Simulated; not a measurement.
## Optical spectrum of AuI (model structure), level by level

Settings are changed, step by step, from a base run on AuI (model structure). The cell was made here by substitution or stacking, whether or not such a phase is known.

Program: an electronic-structure code. Level of theory: DFT, PBE, plane-wave PAW, default files, scalar-relativistic, independent-particle optical response without local fields. Results are calculated unless marked as measured.

Report form: the programs' logs are mostly left out.

In doubt: masses and optical values from hybrid runs of this build are listed as unsure, which bears on optical spectra.

### Step 1. Set-up

The cell holds 4 atoms: 2 Au and 2 I. Cell: a = 4.449 Å, b = 4.449 Å, c = 30.795 Å, α = 90.0°, β = 90.0°, γ = 90.0°. All Ag replaced by Au in a single layer of AgI. Vacuum lies along c. The height across the vacuum is the one that the program set for its solve, not the one typed.

### Step 2. Relaxation

Spectra hang on bond lengths, so the cell is first brought to its minimum.

This step: DFT, PBE, plane-wave PAW, default files, scalar-relativistic, relaxation.

The input, input.yaml:

```yaml
crystal:
  lattice:
    - [4.44937324, 0.0, 0.0]
    - [0.0, 4.44937324, 0.0]
    - [0.0, 0.0, 19.6]
  atoms:
    - { symbol: Au, position: [0.5, 0.0, 0.5] }
    - { symbol: Au, position: [0.0, 0.5, 0.5] }
    - { symbol: I, position: [0.0, 0.0, 0.41078256] }
    - { symbol: I, position: [0.5, 0.5, 0.58921744] }
  periodic: [true, true, false]
kpoints:
  mp_grid: { grid: [6, 6, 1] }
scf:
  occupations: { method: fermi_dirac, width: 0.05 }
hamiltonian:
  xc: pbe
  pseudopotentials: { kind: paw }
output:
  forces: true
  stress: true
relax:
  f_tol: 0.02
  max_steps: 50
  cell: {}
```

Launch:

```console
$ dft run input.yaml --threads 4 --pin off --max-ram 8192MiB --backend cpu --events-out ev --progress --plain --runs-dir out
```

It took 29 s on 4 threads of Intel Xeon Platinum 8488C (Sapphire Rapids), shared host; peak memory 1.2 GiB; 89 s of CPU time.

With the open boundary the program solves in a cell lengthened to 30.8 Å along the normal; volumes below are of that cell.

Step by step:

| step | energy less that of the first step (eV) | largest force component (eV/Å) | volume (Å³) |
| --- | --- | --- | --- |
| 1 | 0.0000 | 0.9089 | 609.64 |
| 2 | -0.1118 | 0.2555 | 612.26 |
| 3 | -0.1486 | 0.0375 | 598.61 |
| 4 | -0.1856 | 0.1825 | 564.62 |
| 5 | -0.1977 | 0.0708 | 550.39 |
| 6 | -0.1990 | 0.0060 | 547.80 |
| 7* | -0.1968 | 0.0055 | 547.80 |

Relaxation steps marked * repeat the geometry before them on a plane-wave basis chosen anew for their cell, so energy and pressure can jump there.

The run keeps the 16 symmetry operations that it works with, so distortions that break them were not tested.

| cell as run | before | after | change |
| --- | --- | --- | --- |
| a (Å) | 4.449 | 4.218 | -5.2 % |
| b (Å) | 4.449 | 4.218 | -5.2 % |

The atoms that moved most (Å, along periodic axes as changes of fractional coordinates times the final cell, across vacuum about the mean position):

| atom | dx | dy | dz | length |
| --- | --- | --- | --- | --- |
| I3 | 0.000 | 0.000 | -0.307 | 0.307 |
| I4 | 0.000 | 0.000 | 0.307 | 0.307 |

The relaxed structure:

```xyz
4
Lattice="4.2177 0.0000 0.0000 0.0000 4.2177 0.0000 0.0000 0.0000 30.7946" Properties=species:S:1:pos:R:3
Au    2.1088    0.0000    9.8000
Au    0.0000    2.1088    9.8000
I     0.0000    0.0000    7.7448
I     2.1088    2.1088   11.8552
```

The relaxation ends with a largest force component of 0.0055 eV/Å.

### Step 3. Spectrum

The spectrum is a sum over vertical transitions between filled and empty bands at the fixed density, so many empty bands are needed.

This step: DFT, PBE, plane-wave PAW, default files, scalar-relativistic, independent-particle optical response without local fields.

The input, input.yaml:

```yaml
crystal:
  lattice:
    - [4.2176912722, 0.0, 0.0]
    - [0.0, 4.2176912722, 0.0]
    - [0.0, 0.0, 19.11]
  atoms:
    - { symbol: Au, position: [0.5, 0.0, 0.5] }
    - { symbol: Au, position: [0.0, 0.5, 0.5] }
    - { symbol: I, position: [0.0, 0.0, 0.3924541474] }
    - { symbol: I, position: [0.5, 0.5, 0.6075458526] }
kpoints:
  mp_grid: { grid: [6, 6, 1] }
scf:
  occupations: { method: fixed }
hamiltonian:
  xc: pbe
  pseudopotentials: { kind: paw }
output:
  optics:
    e_range: [0, 12]
    de: 0.05
    sigma: 0.05
    nscf_kmesh: { grid: [12, 12, 1] }
    bands: { spectra_wanted_up_to: 12 }
```

It took 40 s on 4 threads; peak memory 1.8 GiB; 2.5 min of CPU time.

Read-outs, printed or worked out from the files:

| Item | Value |
| --- | --- |
| static polarisability along x | 4.111 Å |
| onset (0.5 % absorbance, or the direct gap if higher) | 1.007 eV |
| strongest absorbance peak | 5.811 eV |
| peak absorbance | 25.64 % |
| least direct gap on the mesh | 1.007 eV |
| bands summed | 86 |
| spectra valid up to | 17.09 eV |
| program's estimate of the k-sum error in Im epsilon | 0.06 % |
| electrons in the f-sum | 28.67 |

The absorbance of the free sheet, E ∥ x or y has structure finer than the step of the table below, so its rows give means over 0.5 eV, whole bins alone (the curve runs from 0 to 12 eV). Peaks (eV: height): 3.75: 7.83, 4.45: 14.1, 5.80: 25.6.

The absorbance of the free sheet, E ∥ x or y by photon energy; means over each step:

| photon energy (eV) | absorbance of the free sheet, E ∥ x or y (%) |
| --- | --- |
| 0.5 | 0 |
| 1.0 | 0.764 |
| 1.5 | 1.62 |
| 2.0 | 1.97 |
| 2.5 | 0.808 |
| 3.0 | 2.74 |
| 3.5 | 5.22 |
| 4.0 | 6.15 |
| 4.5 | 10.7 |
| 5.0 | 12.5 |
| 5.5 | 15.9 |
| 6.0 | 21.2 |
| 6.5 | 17.5 |
| 7.0 | 13.0 |
| 7.5 | 9.19 |
| 8.0 | 7.35 |
| 8.5 | 6.76 |
| 9.0 | 7.45 |
| 9.5 | 6.86 |
| 10.0 | 7.34 |
| 10.5 | 7.65 |
| 11.0 | 7.18 |
| 11.5 | 6.88 |

### Step 4. Functional PBEsol

Another local or semilocal functional on the same cell shows how much of the result is the choice of functional.

This step: DFT, PBEsol, plane-wave PAW, default files, scalar-relativistic, independent-particle optical response without local fields.

Changes to input.yaml since step 3:

```diff
@@ -15,3 +15,3 @@
 hamiltonian:
-  xc: pbe
+  xc: pbesol
   pseudopotentials: { kind: paw }
```

Run time: 42 s. Hardware: 4 threads; peak memory 1.7 GiB; 2.6 min of CPU time.

Read-outs, printed or worked out from the files:

| Property | Result |
| --- | --- |
| static polarisability along x | 4.243 Å |
| onset (0.5 % absorbance, or the direct gap if higher) | 0.9597 eV |
| strongest absorbance peak | 5.773 eV |
| peak absorbance | 27.27 % |
| least direct gap on the mesh | 0.9597 eV |
| spectra valid up to | 17.12 eV |
| electrons in the f-sum | 28.81 |

The absorbance of the free sheet has structure finer than the step of the table below, so its rows give means over 0.5 eV, whole bins alone (the curve runs from 0 to 12 eV). Peaks (eV: height): base run 3.75: 7.83, 4.45: 14.1, 5.80: 25.6; functional PBEsol 3.70: 7.63, 4.35: 13.3, 5.75: 26.9.

The runs together. The absorbance of the free sheet by photon energy; means over each step:

| photon energy (eV) | base run (%) | functional PBEsol (%) |
| --- | --- | --- |
| 0.5 | 0 | 0 |
| 1.0 | 0.764 | 0.911 |
| 1.5 | 1.62 | 1.69 |
| 2.0 | 1.97 | 1.88 |
| 2.5 | 0.808 | 0.876 |
| 3.0 | 2.74 | 2.84 |
| 3.5 | 5.22 | 5.47 |
| 4.0 | 6.15 | 6.13 |
| 4.5 | 10.7 | 11.1 |
| 5.0 | 12.5 | 12.8 |
| 5.5 | 15.9 | 17.5 |
| 6.0 | 21.2 | 20.7 |
| 6.5 | 17.5 | 16.9 |
| 7.0 | 13.0 | 12.8 |
| 7.5 | 9.19 | 8.92 |
| 8.0 | 7.35 | 7.07 |
| 8.5 | 6.76 | 6.57 |
| 9.0 | 7.45 | 7.44 |
| 9.5 | 6.86 | 6.81 |
| 10.0 | 7.34 | 7.51 |
| 10.5 | 7.65 | 7.56 |
| 11.0 | 7.18 | 7.21 |
| 11.5 | 6.88 | 6.76 |

The static polarisability goes from 4.11 to 4.24 Å, the least direct gap goes from 1.01 to 0.960 eV, the onset goes from 1.01 to 0.960 eV and the strongest peak goes from 5.81 to 5.77 eV, at about the same cost.

### Step 5. Scissors of 0.5 eV

A scissors shift moves all empty bands up rigidly, as a cheap stand-in for the quasiparticle correction.

This step: DFT, PBE, plane-wave PAW, default files, scalar-relativistic, independent-particle optical response without local fields.

Changes to input.yaml since step 4:

```diff
@@ -15,3 +15,3 @@
 hamiltonian:
-  xc: pbesol
+  xc: pbe
   pseudopotentials: { kind: paw }
@@ -22,2 +22,3 @@
     sigma: 0.05
+    scissors: 0.5
     nscf_kmesh: { grid: [12, 12, 1] }
```

Wall time 40 s (4 threads); peak memory 1.7 GiB.

Numbers from this step:

| Quantity | Value |
| --- | --- |
| static polarisability along x | 3.608 Å |
| onset (0.5 % absorbance, or the direct gap if higher) | 1.507 eV |
| strongest absorbance peak | 6.311 eV |
| peak absorbance | 27.13 % |
| least direct gap on the mesh | 1.507 eV |
| bands summed | 83 |
| spectra valid up to | 17.08 eV |
| electrons in the f-sum | 27.91 |

The absorbance of the free sheet has structure finer than the step of the table below, so its rows give means over 0.5 eV, whole bins alone (the curve runs from 0 to 12 eV). Peaks (eV: height): base run 3.75: 7.83, 4.45: 14.1, 5.80: 25.6; scissors of 0.5 eV 2.40: 3.68, 4.25: 8.77, 4.95: 15.4, 6.30: 27.1.

The runs together. Absorbance of the free sheet against photon energy; means over each step:

| photon energy (eV) | base run (%) | scissors of 0.5 eV (%) |
| --- | --- | --- |
| 0.5 | 0 | 0 |
| 1.0 | 0.764 | 0 |
| 1.5 | 1.62 | 1.10 |
| 2.0 | 1.97 | 2.15 |
| 2.5 | 0.808 | 2.47 |
| 3.0 | 2.74 | 0.963 |
| 3.5 | 5.22 | 3.18 |
| 4.0 | 6.15 | 5.91 |
| 4.5 | 10.7 | 6.86 |
| 5.0 | 12.5 | 11.7 |
| 5.5 | 15.9 | 13.6 |
| 6.0 | 21.2 | 17.0 |
| 6.5 | 17.5 | 22.5 |
| 7.0 | 13.0 | 18.6 |
| 7.5 | 9.19 | 13.8 |
| 8.0 | 7.35 | 9.74 |
| 8.5 | 6.76 | 7.77 |
| 9.0 | 7.45 | 7.13 |
| 9.5 | 6.86 | 7.83 |
| 10.0 | 7.34 | 7.19 |
| 10.5 | 7.65 | 7.68 |
| 11.0 | 7.18 | 7.98 |
| 11.5 | 6.88 | 7.48 |

The static polarisability goes from 4.11 to 3.61 Å, the least direct gap goes from 1.01 to 1.51 eV, the onset goes from 1.01 to 1.51 eV and the strongest peak goes from 5.81 to 6.31 eV, at about the same cost.

### Step 6. One more variant

In this try the input is made faulty on purpose, to show what that does.

Changes to input.yaml since step 5:

```diff
@@ -14,2 +14,3 @@
   occupations: { method: fixed }
+  max_iter: 60
 hamiltonian:
@@ -22,4 +23,4 @@
     sigma: 0.05
-    scissors: 0.5
     nscf_kmesh: { grid: [12, 12, 1] }
     bands: { spectra_wanted_up_to: 12 }
+    scheme: cold
```

The job ended after 0.02 s (4 threads; peak memory 0.038 GiB).

The run ended with an error.

The fault put into the input: cold smearing asked as the line shape (output.optics.scheme = "cold").

The cure is to go back to the base run's input.

### Step 7. Line width, 0.3 eV

Only the lines' width or shape changes, not the transitions.

Changes to input.yaml since step 6:

```diff
@@ -14,3 +14,2 @@
   occupations: { method: fixed }
-  max_iter: 60
 hamiltonian:
@@ -22,5 +21,4 @@
     de: 0.05
-    sigma: 0.05
+    sigma: 0.3
     nscf_kmesh: { grid: [12, 12, 1] }
     bands: { spectra_wanted_up_to: 12 }
-    scheme: cold
```

Elapsed: 37 s, on 4 threads; peak memory 1.7 GiB; 2.3 min of CPU time.

Read-outs, printed or worked out from the files:

- static polarisability along x: 4.140 Å
- onset (0.5 % absorbance, or the direct gap if higher): 1.007 eV
- strongest absorbance peak: 5.889 eV
- peak absorbance: 21.26 %
- least direct gap on the mesh: 1.007 eV
- bands summed: 91
- spectra valid up to: 17.45 eV
- program's estimate of the k-sum error in Im epsilon: 0.98 %
- electrons in the f-sum: 29.90

The absorbance of the free sheet has structure finer than the step of the table below, so its rows give means over 0.25 eV, whole bins alone (the curve runs from 0 to 12 eV). Peaks (eV: height): base run 3.750: 7.83, 4.450: 14.1, 5.800: 25.6; line width, 0.3 eV 5.900: 21.3.

The runs together. Absorbance of the free sheet against photon energy; means over each step:

| photon energy (eV) | base run (%) | line width, 0.3 eV (%) |
| --- | --- | --- |
| 0.25 | 0 | 2.2e-4 |
| 0.50 | 0 | 0.0114 |
| 0.75 | 1.0e-4 | 0.153 |
| 1.00 | 0.763 | 0.678 |
| 1.25 | 1.51 | 1.31 |
| 1.50 | 1.58 | 1.67 |
| 1.75 | 2.12 | 1.98 |
| 2.00 | 2.23 | 1.86 |
| 2.25 | 0.838 | 1.20 |
| 2.50 | 0.416 | 1.04 |
| 2.75 | 2.05 | 1.78 |
| 3.00 | 2.69 | 2.72 |
| 3.25 | 3.58 | 3.72 |
| 3.50 | 5.06 | 4.98 |
| 3.75 | 6.68 | 5.86 |
| 4.00 | 5.29 | 6.53 |
| 4.25 | 7.89 | 8.47 |
| 4.50 | 12.2 | 10.5 |
| 4.75 | 10.3 | 11.4 |
| 5.00 | 13.2 | 12.6 |
| 5.25 | 13.5 | 14.0 |
| 5.50 | 14.8 | 16.6 |
| 5.75 | 22.6 | 20.2 |
| 6.00 | 21.2 | 20.6 |
| 6.25 | 17.4 | 18.6 |
| 6.50 | 17.5 | 17.4 |
| 6.75 | 17.0 | 16.0 |
| 7.00 | 12.5 | 13.3 |
| 7.25 | 10.2 | 10.7 |
| 7.50 | 8.93 | 9.30 |
| 7.75 | 8.85 | 8.46 |
| 8.00 | 7.22 | 7.53 |
| 8.25 | 6.60 | 6.95 |
| 8.50 | 6.89 | 6.88 |
| 8.75 | 6.94 | 7.11 |
| 9.00 | 7.71 | 7.25 |
| 9.25 | 6.67 | 6.99 |
| 9.50 | 6.89 | 6.99 |
| 9.75 | 7.38 | 7.24 |
| 10.00 | 7.36 | 7.40 |
| 10.25 | 7.67 | 7.56 |
| 10.50 | 7.56 | 7.51 |
| 10.75 | 7.15 | 7.23 |
| 11.00 | 6.91 | 7.15 |
| 11.25 | 7.53 | 7.15 |
| 11.50 | 6.69 | 6.92 |
| 11.75 | 6.83 | 6.70 |

The static polarisability goes from 4.11 to 4.14 Å, the least direct gap stays at 1.01 eV, the onset stays at 1.01 eV and the strongest peak goes from 5.81 to 5.89 eV, at about the same cost.

### Step 8. Hybrid HSE06

With a share of exact exchange the empty bands move up; the electron-hole attraction is still left out at this level.

This step: DFT, HSE06, plane-wave PAW, default files, scalar-relativistic, independent-particle optical response without local fields.

Changes to input.yaml since step 7:

```diff
@@ -11,7 +11,8 @@
 kpoints:
-  mp_grid: { grid: [6, 6, 1] }
+  mp_grid: { grid: [4, 4, 1] }
 scf:
   occupations: { method: fixed }
+  n_extra_bands: 18
 hamiltonian:
-  xc: pbe
+  xc: hse06
   pseudopotentials: { kind: paw }
@@ -21,4 +22,4 @@
     de: 0.05
-    sigma: 0.3
-    nscf_kmesh: { grid: [12, 12, 1] }
-    bands: { spectra_wanted_up_to: 12 }
+    sigma: 0.15
+    nscf_kmesh: { grid: [6, 6, 1] }
+    bands: scf
```

The job ended after 13 min (4 threads; peak memory 3.8 GiB; 48 min of CPU time).

Read-outs, printed or worked out from the files:

| Quantity | Value |
| --- | --- |
| static polarisability along x | 2.545 Å |
| least direct gap on the mesh | 1.954 eV |
| bands summed | 54 |
| spectra valid up to | 8.203 eV |
| electrons in the f-sum | 21.47 |

The sum runs over mesh points 0.25 Å⁻¹ apart with no interpolation, so peaks are partly noise of the mesh and static values carry its error.

The runs together. The absorbance of the free sheet by photon energy; read off at these points:

| photon energy (eV) | base run (%) | hybrid HSE06 (%) |
| --- | --- | --- |
| 0.50 | 0 | 0 |
| 1.00 | 0.698 | 0 |
| 1.50 | 1.57 | 1.2e-4 |
| 1.90 | 2.93 | 1.30 |
| 2.00 | 2.28 | 1.44 |
| 2.50 | 0.315 | 0.935 |
| 3.00 | 2.66 | 1.47 |
| 3.50 | 5.02 | 1.33 |
| 3.75 | 7.83 | 1.66 |
| 4.00 | 4.24 | 3.38 |
| 4.50 | 12.5 | 7.86 |
| 5.00 | 14.3 | 5.21 |
| 5.50 | 14.3 | 9.52 |
| 5.80 | 25.6 | 14.2 |
| 6.00 | 20.6 | 15.1 |
| 6.50 | 17.4 | 19.0 |
| 7.00 | 11.8 | 27.9 |
| 7.50 | 8.63 | 15.4 |
| 8.00 | 7.00 | 13.1 |
| 8.50 | 7.15 | - |
| 9.00 | 7.79 | - |
| 9.50 | 7.43 | - |
| 10.00 | 7.22 | - |
| 10.50 | 7.61 | - |
| 11.00 | 6.60 | - |
| 11.15 | 8.58 | - |
| 11.50 | 6.37 | - |
| 12.00 | 6.67 | - |

The static polarisability goes from 4.11 to 2.54 Å and the least direct gap goes from 1.01 to 1.95 eV, at 20 times the base run's time. The lines are 0.15 eV wide here and 0.05 eV there, which moves peaks by itself. Part of this change is the error of a sum at mesh points without interpolation, not the method.

### Step 9. Cost and result

Missteps, static runs and runs along another axis are left out of this table.

Times are for 4 threads of Intel Xeon Platinum 8488C (Sapphire Rapids), shared host. The runs compared:

| no. | run | static polarisability along x (Å) | least direct gap on the mesh (eV) | time | memory (GiB) |
| --- | --- | --- | --- | --- | --- |
| 1 | spectrum | 4.111 | 1.007 | 40 s | 1.8 |
| 2 | functional PBEsol | 4.243 | 0.9597 | 42 s | 1.7 |
| 3 | scissors of 0.5 eV | 3.608 | 1.507 | 40 s | 1.7 |
| 4 | line width, 0.3 eV | 4.140 | 1.007 | 37 s | 1.7 |
| 5 | hybrid HSE06 (k not converged) | 2.545 | 1.954 | 13 min | 3.8 |

### Step 10. Outcome

| Item | Value |
| --- | --- |
| static polarisability along x | 4.11 Å |
| onset (0.5 % absorbance, or the direct gap if higher) | 1.01 eV |
| strongest absorbance peak | 5.81 eV |
| peak absorbance | 25.6 % |

What this shows: The static polarisability, missteps apart, moves most in “hybrid HSE06” (-38 %, partly through the sum over k), “scissors of 0.5 eV” (-12 %) and “functional PBEsol” (+3 %). It changes by under 1 % in “line width, 0.3 eV”. In the base run the highest peak of the absorbance is 25.6 % of normally incident light, at 5.81 eV (E ∥ x, up to 12 eV). Across the runs of step 9 the static polarisability along x runs from 2.54 Å (hybrid HSE06 (k not converged)) to 4.24 Å (functional PBEsol), while the wall time spans a factor of 21. Excitons and phonon-assisted transitions are missing, and so are local fields; PBE gaps are as a rule too small, which pulls the onset down and the polarisability up. In the base run ε includes the program's bounded estimate of what the bands above those summed add. Spin-orbit coupling is left out although heavy atoms are present. In the base run the cell is 19.1 Å high, and the in-plane polarisability is (ε − 1) times that height over 4π; a run in another cell uses its own height.

[Logs are printed without paths, hosts, clocks, repeated set-up lines and the standing remarks that a program may print on its own settings, such as how far it seeks lower states.]

[Hosts, paths, dates, database ids (printed as entryN), source tags and the programs' standing remarks are cut or masked in the printed files.]
